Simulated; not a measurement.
## TiPd (Pm-3m): a soft mode frozen in

Wanted: the energy along a soft mode of TiPd (Pm-3m) and the structure at the end.

Method: DFT PBEsol, scalar-relativistic, plane waves, PAW; PAW set soft_1.

Report form: the programs' logs are mostly left out.

### 1. The starting structure

The structure is cubic, space group Pm-3m (No. 221). Conventional cell: a = 3.132 Å, b = 3.132 Å, c = 3.132 Å, α = 90.00°, β = 90.00°, γ = 90.00°. Nearest to Ti lie 8 Pd at 2.71 Å. Nearest to Pd lie 8 Ti at 2.71 Å. Farther neighbours are not listed.

As a file:

```cif
data_structure
_symmetry_space_group_name_H-M 'Pm-3m'
_symmetry_Int_Tables_number 221
_cell_length_a 3.1319
_cell_length_b 3.1319
_cell_length_c 3.1319
_cell_angle_alpha 90.000
_cell_angle_beta 90.000
_cell_angle_gamma 90.000
_cell_volume 30.72
loop_
_atom_site_label
_atom_site_type_symbol
_atom_site_symmetry_multiplicity
_atom_site_Wyckoff_symbol
_atom_site_fract_x
_atom_site_fract_y
_atom_site_fract_z
_atom_site_occupancy
Ti1 Ti 1 b 0.50000 0.50000 0.50000 1
Pd1 Pd 1 a 0.00000 0.00000 0.00000 1
```

### 2. Response at finite wavevector

The cell comes from relaxations at this level that are not shown. Stability and thermal properties need the whole zone. Linear response on a 4×4×4 q mesh gives force constants as far as a supercell of that size would.

Contents of input.yaml:

```yaml
crystal:
  lattice:
    - [3.1319259469, 0.0, 0.0]
    - [0.0, 3.1319259469, 0.0]
    - [0.0, 0.0, 3.1319259469]
  atoms:
    - { symbol: Ti, position: [0.5, 0.5, 0.5] }
    - { symbol: Pd, position: [0.0, 0.0, 0.0] }
kpoints:
  mp_grid: { grid: [16, 16, 16] }
hamiltonian:
  xc: pbesol
  pseudopotentials: { kind: paw, paw: { folder: soft_1 }, xc_functional: pbe }
scf:
  occupations: { method: methfessel_paxton, width: 0.2 }
output:
  eigenvalues: true
phonons:
  method: dfpt
  qmesh: [4, 4, 4]
  temperatures: { t_max: 1000, t_step: 50 }
  qpath:
    path:
      - [[0.0, 0.0, 0.0], [0.0, 0.5, 0.0], [0.5, 0.5, 0.0], [0.0, 0.0, 0.0], [0.5, 0.5, 0.5], [0.0, 0.5, 0.0]]
      - [[0.5, 0.5, 0.5], [0.5, 0.5, 0.0]]
    npoints: 10
```

Launch:

```sh
> dft run input.yaml --threads 4 --pin off --max-ram 10240MiB --backend cpu --events-out ev --progress --plain --runs-dir out
```

Elapsed: 11 min, on 4 threads of Arm Neoverse V1, shared host; peak memory 3.7 GiB.

This step gave:

```
volume per atom                                         : 15.36 Å³
gap on the k-mesh                                       : 0 eV
sum-rule residual before enforcement                    : 1.08e-4 eV/Å²
lowest frequency on the path                            : -89.04 cm⁻¹
point group                                             : m-3m
highest frequency on the path or at a solved wavevector : 245.6 cm⁻¹
highest optical mode at the zone centre (no LO-TO term) : 175.2 cm⁻¹
lowest optical zone-centre mode                         : 175.2 cm⁻¹
lowest mode on the q mesh (acoustic modes at Γ apart)   : -86.62 cm⁻¹
```

Frequencies (cm⁻¹) solved at each irreducible wavevector; negative means imaginary. Frequencies by wavevector, by row:

```tsv
q in reciprocal lattice units	star	mode 1	mode 2	mode 3	mode 4	mode 5	mode 6
0 0 0	1	0	0	0	175.2	175.2	175.2
0 0 0.25	6	54.5	54.5	70.7	171.5	171.5	181.9
0 0 -0.5	3	78.1	84.5	84.5	166.8	166.8	242.8
0 0.25 0.25	12	-67	23.8	66.8	160.8	189.7	190.4
0 0.25 -0.5	12	-65.7	-44.4	72.1	160.2	199.6	245.2
0 -0.5 -0.5	3	-84.8	-84.8	42.8	158.1	238.3	238.3
0.25 0.25 0.25	8	-86.6	-23.3	-23.3	181.5	181.5	192.2
0.25 0.25 -0.5	12	-74.1	-52.5	64.3	174.9	184.8	237.4
0.25 -0.5 -0.5	6	-45.4	-45.4	45.1	161.1	228.2	228.2
-0.5 -0.5 -0.5	1	50.7	50.7	50.7	210.4	210.4	210.4
```

Interpolated from a 4×4×4 q mesh. The phonon branches at the labelled points (cm⁻¹):

```tsv
point	branch 1	branch 2	branch 3	branch 4	branch 5	branch 6
Γ	0	0	0	175	175	175
halfway	54	54	71	172	172	182
X	78	84	84	167	167	243
halfway	-66	-44	72	160	200	245
M	-85	-85	43	158	238	238
halfway	-67	24	67	161	190	190
Γ	0	0	0	175	175	175
halfway	-87	-23	-23	182	182	192
R	51	51	51	210	210	210
halfway	-74	-52	64	175	185	237
X	78	84	84	167	167	243
jump to R	51	51	51	210	210	210
halfway	-45	-45	45	161	228	228
M	-85	-85	43	158	238	238
```

Symmetry leaves 10 wavevectors to solve. The lowest mode among them, the acoustic zeros apart, lies at q = (0.25, 0.25, 0.25) and is imaginary, 86.6i cm⁻¹, so the energy falls along it.

### 3. The mode frozen in, largest atomic shift 0 Å

The mode followed lies at q = (0, -0.5, -0.5) with frequency 84.8i cm⁻¹ and is 2-fold degenerate, one of the unstable modes though not the softest. At small amplitude the distorted cell has space group no. 51 by a symmetry search on the positions. The undistorted cell that holds it gives the zero of energy on the same k mesh.

System of this step: TiPd. The structure is cubic, space group Pm-3m (No. 221). Conventional cell: a = 3.132 Å, b = 3.132 Å, c = 3.132 Å, α = 90.00°, β = 90.00°, γ = 90.00°. Nearest to Ti lie 8 Pd at 2.71 Å. Nearest to Pd lie 8 Ti at 2.71 Å. Farther neighbours are not listed.

input.yaml, the sections that differ from step 2:

```yaml
crystal:
  lattice:
    - [-3.1319259469, 0.0, 0.0]
    - [0.0, -3.1319259469, -3.1319259469]
    - [0.0, -3.1319259469, 3.1319259469]
  atoms:
    - { symbol: Ti, position: [0.5, 0.0, 0.5] }
    - { symbol: Ti, position: [0.5, 0.5, 0.0] }
    - { symbol: Pd, position: [1.0, 0.5, 0.5] }
    - { symbol: Pd, position: [1.0, 0.0, 0.0] }
kpoints:
  mp_grid: { grid: [14, 10, 10] }
output:
  forces: true
  stress: true
  eigenvalues: true
# hamiltonian, scf: as in step 2
# phonons: removed
```

It took 7.5 s on 4 threads; peak memory 0.58 GiB; 29 s of CPU time.

This step gave:

```
pressure                         : -0.04811 GPa
energy from the undistorted cell : 0 meV/atom
```

The run ends at a pressure of -0.05 GPa.

### 4. The mode frozen in, largest atomic shift 0.14 Å

The atoms are moved along the unstable eigenvector, the largest shift by 0.14 Å, with the cell fixed.

input.yaml, the sections that differ from step 3:

```yaml
crystal:
  lattice:
    - [-3.1319259469, 0.0, 0.0]
    - [0.0, -3.1319259469, -3.1319259469]
    - [0.0, -3.1319259469, 3.1319259469]
  atoms:
    - { symbol: Ti, position: [0.5, 0.0205581288, 0.5] }
    - { symbol: Ti, position: [0.5, 0.4794418712, 0.0] }
    - { symbol: Pd, position: [1.0, 0.5316083302, 0.5] }
    - { symbol: Pd, position: [1.0, -0.0316083302, 0.0] }
# kpoints, hamiltonian, scf, output: as in step 3
```

It took 13 s on 4 threads; peak memory 0.76 GiB.

Numbers from this step:

```
pressure                         : -0.2672 GPa
energy from the undistorted cell : -9.089 meV/atom
```

The energy, extrapolated to zero smearing, is -9.09 meV/atom against the undistorted cell.

The run ends at a pressure of -0.27 GPa, with forces up to 0.090 eV/Å.

### 5. Energy along the mode, all amplitudes (two of the runs are shown above)

An imaginary frequency means negative curvature, so the energy should fall and then rise again as anharmonic terms take over.

Numbers from this step:

- depth at the lowest point sampled: 9.089 meV/atom
- largest atomic shift at that point: 0.14 Å

Table of energy from the parent by largest atomic shift:

```tsv
largest atomic shift (Å)	energy from the parent (meV/atom)
0.000	0
0.040	-1.23
0.080	-4.33
0.140	-9.09
0.220	-5.03
0.320	35.7
```

Displacement at unit largest shift by atom:

```tsv
atom	x (Å)	y (Å)	z (Å)	size
Ti1	0.000	-0.460	-0.460	0.651
Ti2	0.000	0.460	0.460	0.651
Pd3	0.000	-0.707	-0.707	1.000
Pd4	0.000	0.707	0.707	1.000
```

The lowest of the steps tried is at 0.14 Å, 9.09 meV/atom below the parent; the bottom of the well need not coincide with a step.

### 6. Relaxation from the frozen mode

Starting from the lowest point found, all atoms and the cell are let go, so that strain and other modes of the same symmetry can join in.

input.yaml, as its differences from that of step 4:

```diff
@@ -21 +21,6 @@
   eigenvalues: true
+relax:
+  adjacent_minimum: "off"
+  f_tol: 0.002
+  max_steps: 120
+  cell: { stress_tol: 0.03 }
```

Wall time 1.9 min (4 threads); peak memory 0.81 GiB; 7.4 min of CPU time.

Step by step:

```tsv
step	energy less that of the first step (eV)	largest force component (eV/Å)	pressure (GPa)	volume (Å³)
1	0.0000	0.0634	-0.27	61.44
2	-0.0705	0.1093	0.02	61.16
3	-0.2414	0.1334	0.32	60.59
4	-0.3253	0.0294	-0.10	60.39
5	-0.3258	0.0242	0.42	60.17
6	-0.3264	0.0105	-0.13	60.35
7	-0.3265	0.0024	0.01	60.32
8	-0.3265	0.0002	0.01	60.32
9*	-0.3269	0.0002	0.07	60.32
10	-0.3269	0.0009	-0.04	60.35
11	-0.3269	0.0004	0.00	60.34
12*	-0.3269	0.0004	0.00	60.34
```

Relaxation steps marked * repeat the geometry before them on a plane-wave basis chosen anew for their cell, so energy and pressure can jump there.

The run keeps the 8 symmetry operations that it works with, so distortions that break them were not tested.

```tsv
cell as run	before	after	change
a (Å)	3.132	2.751	-12.2 %
b (Å)	4.429	4.837	+9.2 %
c (Å)	4.429	4.535	+2.4 %
volume (Å³/atom)	15.36	15.09	-1.8 %
```

The atoms that moved most (Å, as changes of fractional coordinates times the final cell):

```tsv
atom	dx	dy	dz	length
Pd3	0.000	-0.109	-0.109	0.153
Pd4	0.000	0.109	0.109	0.153
Ti2	0.000	0.096	0.096	0.136
Ti1	0.000	-0.096	-0.096	0.136
```

Final coordinates:

```cif
data_structure
_symmetry_space_group_name_H-M 'P 1'
_symmetry_Int_Tables_number 1
_cell_length_a 2.7510
_cell_length_b 4.8369
_cell_length_c 4.5347
_cell_angle_alpha 90.000
_cell_angle_beta 90.000
_cell_angle_gamma 90.000
_cell_volume 60.34
loop_
_atom_site_label
_atom_site_type_symbol
_atom_site_fract_x
_atom_site_fract_y
_atom_site_fract_z
_atom_site_occupancy
Ti1 Ti 0.50000 0.04874 0.50000 1
Ti2 Ti 0.50000 0.45126 0.00000 1
Pd3 Pd 0.00000 0.56334 0.50000 1
Pd4 Pd 0.00000 0.93666 0.00000 1
```

This step gave:

```yaml
pressure: -0.003631 GPa
volume_per_atom: 15.09 Å³
```

The distorted start has space group Pmma; the relaxation ends in Pmma.

### 7. The new phase in its own primitive cell

The relaxed structure is symmetrised, reduced to its primitive cell and relaxed tightly, as its phonons need.

input.yaml, the sections that differ from step 6:

```yaml
crystal:
  lattice:
    - [4.5346752245, 0.0, 0.0]
    - [0.0, 2.751013443, 0.0]
    - [0.0, 0.0, 4.836938464]
  atoms:
    - { symbol: Ti, position: [0.25, 0.5, 0.798742526] }
    - { symbol: Ti, position: [0.75, 0.5, 0.201257474] }
    - { symbol: Pd, position: [0.25, 0.0, 0.3133354957] }
    - { symbol: Pd, position: [0.75, 0.0, 0.6866645043] }
kpoints:
  mp_grid: { grid: [10, 16, 10] }
relax:
  adjacent_minimum: "off"
  f_tol: 0.001
  max_steps: 60
  cell: { stress_tol: 0.01 }
# hamiltonian, scf, output: as in step 6
```

Elapsed: 29 s, on 4 threads; peak memory 0.79 GiB.

Little changed from the start: no atom moved by 0.005 Å and no cell edge by 0.1 %.

This step gave:

* pressure: 0.004202 GPa
* volume per atom: 15.08 Å³

The largest force component left is 0.84 meV/Å and the pressure is 0.004 GPa, within the tolerances set. The cell now holds 15.08 Å³/atom.

### 8. Modes of the new phase, k-mesh 10×16×10

A relaxed structure may still be a saddle point, so its zone-centre modes are computed. No field response is asked, since the mesh shows no gap.

input.yaml, the sections that differ from step 7:

```yaml
crystal:
  lattice:
    - [4.5345413995, 0.0, 0.0]
    - [0.0, 2.7510322489, 0.0]
    - [0.0, 0.0, 4.8367794407]
  atoms:
    - { symbol: Ti, position: [0.25, 0.5, 0.7987773872] }
    - { symbol: Ti, position: [0.75, 0.5, 0.2012226128] }
    - { symbol: Pd, position: [0.25, 0.0, 0.3134159067] }
    - { symbol: Pd, position: [0.75, 0.0, 0.6865840933] }
output:
  eigenvalues: true
phonons:
  method: dfpt
# kpoints, hamiltonian, scf: as in step 7
# relax: removed
```

Run time: 2.4 min. Hardware: 4 threads; peak memory 2.4 GiB; 9 min of CPU time.

This step gave:

| Property | Result |
| --- | --- |
| sum-rule residual before enforcement | 1.30e-5 eV/Å² |
| point group | mmm |
| highest optical mode at the zone centre (no LO-TO term) | 248.5 cm⁻¹ |
| lowest optical zone-centre mode | 77.11 cm⁻¹ |

Patterns of degenerate modes are one choice out of their space. The modes at Γ (shares of kinetic energy by element, %):

```tsv
mode	frequency (cm⁻¹)	symmetry	Ti %	Pd %
1	0.0	acoustic	31	69
2	0.0	acoustic	31	69
3	0.0	acoustic	31	69
4	77.1	B3g	60	40
5	87.1	B2g	25	75
6	104.7	B3g	40	60
7	135.2	Ag	14	86
8	159.6	B2u	69	31
9	184.5	B1u	69	31
10	193.1	B3u	69	31
11	230.8	Ag	86	14
12	248.5	B2g	75	25
```

Displacements in mode 4 (77.1 cm⁻¹), the largest set to 1:
```
Ti1  0.00  1.00  0.00
Ti2  0.00 -1.00  0.00
Pd3  0.00 -0.55  0.00
Pd4  0.00  0.55  0.00
```

Displacements in mode 12 (248.5 cm⁻¹), the largest set to 1:
```
Ti1  1.00  0.00  0.00
Ti2 -1.00  0.00  0.00
Pd3  0.39  0.00  0.00
Pd4 -0.39  0.00  0.00
```

Before it was imposed, the acoustic sum rule was missed by 1.3e-5 eV/Å². Small misses are needed for a sound result but don't prove that mesh and cutoff are converged. The lowest optical mode is real, 77.1 cm⁻¹.

### 9. Outcome

```yaml
unstable_mode_of_the_parent: q = (0, -0.5, -0.5), 85i cm⁻¹
depth_at_the_lowest_point_sampled: 9.09 meV/atom
largest_atomic_shift_at_that_point: 0.14 Å
space_group_reached_within_0p01_a: Pmma
energy_gained_over_the_parent_first_relaxation_on_the_mesh_of_the_frozen_mode: 91.2 meV/atom
volume_per_atom_phase_reached: 15.1 Å³
lowest_optical_zone_centre_mode_phase_reached: 77.1 cm⁻¹
highest_optical_mode_at_the_zone_centre_no_lo_to_term_phase_reached: 249 cm⁻¹
```

What this shows: Along this mode the structure falls into Pmma, 91.2 meV/atom below the parent. At the parent's cell the well is 9.089 meV/atom deep on the steps tried, with its lowest point at a shift of 0.14 Å. Relaxing atoms and cell changes the gain by +82.09 meV/atom against the lowest step (energies at zero smearing). Most of the total comes from this relaxation. The new phase has no imaginary mode at the zone centre of its cell; other wavevectors were not checked. Of the 4 patterns followed to their end from this parent, this one reaches the lowest energy. Each path keeps the symmetry of its pattern, so a lower phase may lie along a pattern not tried. With no gap, or one that is small against the smearing, the frequencies hang on the k mesh and the smearing, most of all near Kohn anomalies. The PAW files were made for PBE and serve the other functionals too. A phonon run warned that its eigensolver left some bands unconverged in a pass.

[Logs are printed without paths, hosts, clocks, repeated set-up lines and the standing remarks that a program may print on its own settings, such as how far it seeks lower states.]

[Hosts, paths, dates, database ids (printed as entryN), source tags and the programs' standing remarks are cut or masked in the printed files.]
